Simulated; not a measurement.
# EuMn2As2: which magnetic order is lowest, part 2 of 2

Wanted: the moments of EuMn2As2 and the energy of each order that was tried.

Plane-wave spin-polarised DFT; first run at PBEsol with U = 6 eV on Eu f; each input names its own settings.

So far. Step 2 (Order 1, typed as ferro +++): The run ends ferrimagnetic, with moments up to 6.86 μB; some typed moments turned over.

In doubt: warnings of the run leave room for a lower electronic state (step 6), so energies may not be the lowest and differences between runs may mislead; couplings from runs with rigid moments are approximate, which bears on exchange couplings and what follows from them.

**4. Start 3: antiferro q=(0,1/2,1/2) +−−+−+**

Level of this step: PBEsol with U = 6 eV on Eu f; plane-wave spin-polarised DFT, collinear, default PAW files, self-consistent single point.

This order needs a doubled cell of 10 atoms.

The input, input.yaml:

```yaml
crystal:
  lattice:
    - [4.014804645, 0.0, 0.0]
    - [-4.014804645, 6.9538456276, 0.0]
    - [-2.0074023225, 3.4769228138, 7.124742]
  atoms:
    - { symbol: Eu, position: [0.0, 0.0, 0.0], spin: 7.0 }
    - { symbol: Eu, position: [0.0, 0.5, 0.0], spin: -7.0 }
    - { symbol: Mn, position: [0.66666667, 0.973827165, 0.385679], spin: -3.5 }
    - { symbol: Mn, position: [0.66666667, 0.473827165, 0.385679], spin: 3.5 }
    - { symbol: Mn, position: [0.33333333, 0.026172835, 0.614321], spin: -3.5 }
    - { symbol: Mn, position: [0.33333333, 0.526172835, 0.614321], spin: 3.5 }
    - { symbol: As, position: [0.66666667, 0.804245165, 0.724843] }
    - { symbol: As, position: [0.66666667, 0.304245165, 0.724843] }
    - { symbol: As, position: [0.33333333, 0.195754835, 0.275157] }
    - { symbol: As, position: [0.33333333, 0.695754835, 0.275157] }
magnetization:
  spin_polarized: true
kpoints:
  mp_grid: { grid: [11, 11, 11] }
hamiltonian:
  xc: pbesol
  hubbard: { sites: [{ species: Eu, l: f, u_eff: 6.0 }] }
scf:
  occupations: { method: fermi_dirac, width: 0.1 }
checkpoint:
  write: ground.run
  compress: false
  write_wavefunctions: false
  write_every: 100000
```

On the command line:

```console
> dft run input.yaml --threads 8 --pin off --max-ram 15360MiB --backend cpu --events-out ev --progress --plain --runs-dir out
```

Numbers of over 12 decimals in the logs are rounded to 6 here.

What it wrote:

```text
Eu: projections on atomic orbitals take those of the free atom [Kr 4d10] 4f7 5s2 5p6 5d0 6s2, of charge +0.00 (hamiltonian.pseudopotentials.projection_atoms); the dataset's partial waves leave at most 1.0e-3 of an orbital's norm unspanned inside its sphere
Mn: projections on atomic orbitals take those of the free atom [Ne] 3s2 3p6 3d5 4s2, of charge +0.00 (hamiltonian.pseudopotentials.projection_atoms); the dataset's partial waves leave at most 9.0e-7 of an orbital's norm unspanned inside its sphere
[...]
SCF iter  10: F=—  HF=-52060.222616 eV  |F-HF|=—  |Δ(HF+E_count)|=   3.55e-4  Δρ=1.64e-4 (↑1.64e-4 ↓1.63e-4)  dr2=1.20e-4  dr2_m=1.34e-5  M=0.000 μB ∫|m|=27.391 μB  β_m=0.70  ethr=8.17e-7  ⟨swp⟩=2.8  Hψ=152137  notcnv=0  defer=18
SCF iter  11: F=—  HF=-52060.222590 eV  |F-HF|=—  |Δ(HF+E_count)|=   2.61e-5  Δρ=5.42e-5 (↑5.32e-5 ↓5.42e-5)  dr2=2.88e-5  dr2_m=5.21e-7  M=-0.000 μB ∫|m|=27.391 μB  β_m=0.73  ethr=7.82e-8  ⟨swp⟩=2.6  Hψ=137268  notcnv=0
Initial density: handed on by an earlier stage of this run
Starting moments: Σ|m| = 14 μB on 4 of 10 sites; this step starts from the density that it was given
```

The job ended after 5 min (8 threads of Arm Neoverse V2, shared host; peak memory 11 GiB).

Residual by cycle:

cycle, log10 residual and a bar from the least value:
```
        1        0.7 ##############################
        2        0.3 ###########################
        3        0.3 ############################
        4       -0.5 #######################
        5       -1.3 ##################
        6       -1.8 ################
        7       -2.5 ############
        8       -1.3 ##################
        9       -2.9 #########
       10       -3.9 ####
       11       -4.5
```

The run was cut off at its time limit.

After 11 cycles the residual stands at 2.9e-5.

**5. Start 4: antiferro q=(0,1/2,1/2) +−+−+−**

This order needs a doubled cell of 10 atoms.

input.yaml, the sections that differ from step 4:

```yaml
crystal:
  lattice:
    - [4.014804645, 0.0, 0.0]
    - [-4.014804645, 6.9538456276, 0.0]
    - [-2.0074023225, 3.4769228138, 7.124742]
  atoms:
    - { symbol: Eu, position: [0.0, 0.0, 0.0], spin: 7.0 }
    - { symbol: Eu, position: [0.0, 0.5, 0.0], spin: -7.0 }
    - { symbol: Mn, position: [0.66666667, 0.973827165, 0.385679], spin: 3.5 }
    - { symbol: Mn, position: [0.66666667, 0.473827165, 0.385679], spin: -3.5 }
    - { symbol: Mn, position: [0.33333333, 0.026172835, 0.614321], spin: 3.5 }
    - { symbol: Mn, position: [0.33333333, 0.526172835, 0.614321], spin: -3.5 }
    - { symbol: As, position: [0.66666667, 0.804245165, 0.724843] }
    - { symbol: As, position: [0.66666667, 0.304245165, 0.724843] }
    - { symbol: As, position: [0.33333333, 0.195754835, 0.275157] }
    - { symbol: As, position: [0.33333333, 0.695754835, 0.275157] }
# magnetization, kpoints, hamiltonian, scf, checkpoint: as in step 4
```

What it wrote:

```text
Eu: projections on atomic orbitals take those of the free atom [Kr 4d10] 4f7 5s2 5p6 5d0 6s2, of charge +0.00 (hamiltonian.pseudopotentials.projection_atoms); the dataset's partial waves leave at most 1.0e-3 of an orbital's norm unspanned inside its sphere
Mn: projections on atomic orbitals take those of the free atom [Ne] 3s2 3p6 3d5 4s2, of charge +0.00 (hamiltonian.pseudopotentials.projection_atoms); the dataset's partial waves leave at most 9.0e-7 of an orbital's norm unspanned inside its sphere
[...]
SCF iter  10: F=—  HF=-52060.123234 eV  |F-HF|=—  |Δ(HF+E_count)|=   3.95e-4  Δρ=1.63e-4 (↑1.63e-4 ↓1.61e-4)  dr2=1.14e-4  dr2_m=1.35e-5  M=0.000 μB ∫|m|=27.044 μB  β_m=0.70  ethr=8.30e-7  ⟨swp⟩=2.8  Hψ=152857  notcnv=0  defer=10
SCF iter  11: F=—  HF=-52060.123211 eV  |F-HF|=—  |Δ(HF+E_count)|=   2.37e-5  Δρ=7.00e-5 (↑5.96e-5 ↓7.00e-5)  dr2=2.64e-5  dr2_m=3.04e-6  M=-0.000 μB ∫|m|=27.043 μB  β_m=0.71  ethr=7.41e-8  ⟨swp⟩=2.9  Hψ=137775  notcnv=0
Initial density: handed on by an earlier stage of this run
Starting moments: Σ|m| = 14 μB on 4 of 10 sites; this step starts from the density that it was given
```

It took 5 min on 8 threads; peak memory 11 GiB.

Residual by cycle:

cycle, log10 residual and a bar from the least value:
```
        1        0.7 ##############################
        2        0.3 ###########################
        3        0.3 ############################
        4       -0.5 #######################
        5       -1.3 ###################
        6       -1.8 ################
        7       -2.5 ############
        8       -1.5 ##################
        9       -2.9 #########
       10       -3.9 ####
       11       -4.6
```

The run was cut off at its time limit.

After 11 cycles the residual stands at 2.6e-5.

**6. Order 5, typed as antiferro q=(0,0,1/2) +−+−+−**

The density is converged from the given moments; the state reached depends on that start.

This order needs a doubled cell of 10 atoms.

input.yaml, the sections that differ from step 5:

```yaml
crystal:
  lattice:
    - [4.014804645, 0.0, 0.0]
    - [-2.0074023225, 3.4769228138, 0.0]
    - [0.0, 0.0, 14.249484]
  atoms:
    - { symbol: Eu, position: [0.0, 0.0, 0.0], spin: 7.0 }
    - { symbol: Eu, position: [0.0, 0.0, 0.5], spin: -7.0 }
    - { symbol: Mn, position: [0.66666667, 0.33333333, 0.1928395], spin: 3.5 }
    - { symbol: Mn, position: [0.66666667, 0.33333333, 0.6928395], spin: -3.5 }
    - { symbol: Mn, position: [0.33333333, 0.66666667, 0.3071605], spin: 3.5 }
    - { symbol: Mn, position: [0.33333333, 0.66666667, 0.8071605], spin: -3.5 }
    - { symbol: As, position: [0.66666667, 0.33333333, 0.3624215] }
    - { symbol: As, position: [0.66666667, 0.33333333, 0.8624215] }
    - { symbol: As, position: [0.33333333, 0.66666667, 0.1375785] }
    - { symbol: As, position: [0.33333333, 0.66666667, 0.6375785] }
kpoints:
  mp_grid: { grid: [12, 12, 3] }
# magnetization, hamiltonian, scf, checkpoint: as in step 5
```

What it wrote:

```text
[...]
Crystal: 10 atoms, lattice volume = 198.911 Å³
Basis set: ecut = 420 eV, 3899 PW (Γ)
Bands: 110, of which v1, the nominal top of the filled ones, is band 77 counted from 1 (76 counted from 0)
Symmetry: 6 space group operations
[...]
k-points: 50 of 432 (time reversal used)
[...]
Starting moments: Σ|m| = 14 μB on 4 of 10 sites
[...]
Free energy (F): -52060.139938 eV
[...]
Internal energy: -52059.890713 eV  (E = F + TS)
E sigma→0 (E₀):  -52060.015326 eV
Entropy (-TS):   -0.249225 eV (-24.922 meV/atom)
Fermi energy:    12.425256 eV
[...]
Occupation matrices written to <dir>
[key lines of the parts left out:]
SCF converged after 35 iterations (12 of them in the search for the orbital order of the open f shells)
Magnetization: -0.0000 μB (77.0000 up, 77.0000 down)
```

Elapsed: 2.2 min, on 8 threads; peak memory 2.8 GiB.

The run ends antiferromagnetic, with moments up to 6.85 μB, 8.56 meV an atom below the first run in free energy.

**7. Ranking**

Lowest of the starts tried; no proof of the ground state; «order kept» is no where a typed moment turned over or fell under 0.15 μB. Ranking, by row:

| typed order | final state | order kept | energy over the lowest (meV an atom) | energy (meV a magnetic atom) | largest moment (μB) | net moment (μB a cell) | atoms |
| --- | --- | --- | --- | --- | --- | --- | --- |
| antiferro q=(0,0,1/2) +-+-+- | antiferromagnetic | yes | 0 | 0 | 6.854 | 0 | 10 |
| ferro +++ | ferrimagnetic | no | 8.559 | 14.26 | 6.864 | 1.788 | 5 |

**8. Outcome**

- lowest of the finished runs: antiferromagnetic (typed antiferro q=(0,0,1/2) +−+−+−)
- largest site moment in that state: 6.85 μB
- net moment a cell in that state: 0 μB
- next state: ferrimagnetic, 14.3 meV a magnetic atom higher

Of the runs that finished, the antiferromagnetic state from the start «antiferro q=(0,0,1/2) +−+−+−» lies lowest, with moments up to 6.85 μB, 14 meV a magnetic atom below the next, a ferrimagnetic state. 1 of 2 starts lost or turned typed moments, so their energies belong to the state reached, not the one typed. A coupling run on the lowest state with moments reads a negative rotation (-481 meV a cell at q = (0.00, 0.00, 0.00) of its cell, a point of a coarse mesh), so another order, collinear or not, may lie lower; for orders in the ranking the self-consistent energies outweigh this reading. Not in the ranking, since the run did not finish: «antiferro q=(0,1/2,1/2) +−+−−+», «antiferro q=(0,1/2,1/2) +−−+−+» and «antiferro q=(0,1/2,1/2) +−+−+−». When it was cut, «antiferro q=(0,1/2,1/2) +−+−−+» had a Harris–Foulkes energy 28 meV an atom below the lowest ranked state, so the ranking may miss the ground state. When it was cut, «antiferro q=(0,1/2,1/2) +−−+−+» had a Harris–Foulkes energy 8.3 meV an atom below the lowest ranked state, so the ranking may miss the ground state.

What this leaves open: Only free energies at a smearing of 0.1 eV are compared; with states at the Fermi level the differences shift at zero width. Only 2 distinct collinear end states were compared; further patterns, canted and longer-period orders are not in the ranking. The cell is a computed entry of a database, at its computed volume; whether it is the phase that this substance takes at low temperature was not checked, so the results belong to this structure alone. The 4f shell is half filled, so it carries no orbital moment to first order.

[Logs and program files are shortened in this print: banners, set-up blocks, solver, clock and traceback lines can be left out without a mark of their own.]

[Logs are printed without paths, hosts, clocks, repeated set-up lines and the standing remarks that a program may print on its own settings, such as how far it seeks lower states.]

[Hosts, paths, dates, database ids (printed as entryN), source tags and the programs' standing remarks are cut or masked in the printed files.]

[Where a cell is said to come from a database of computed structures, the database is the Materials Project.]
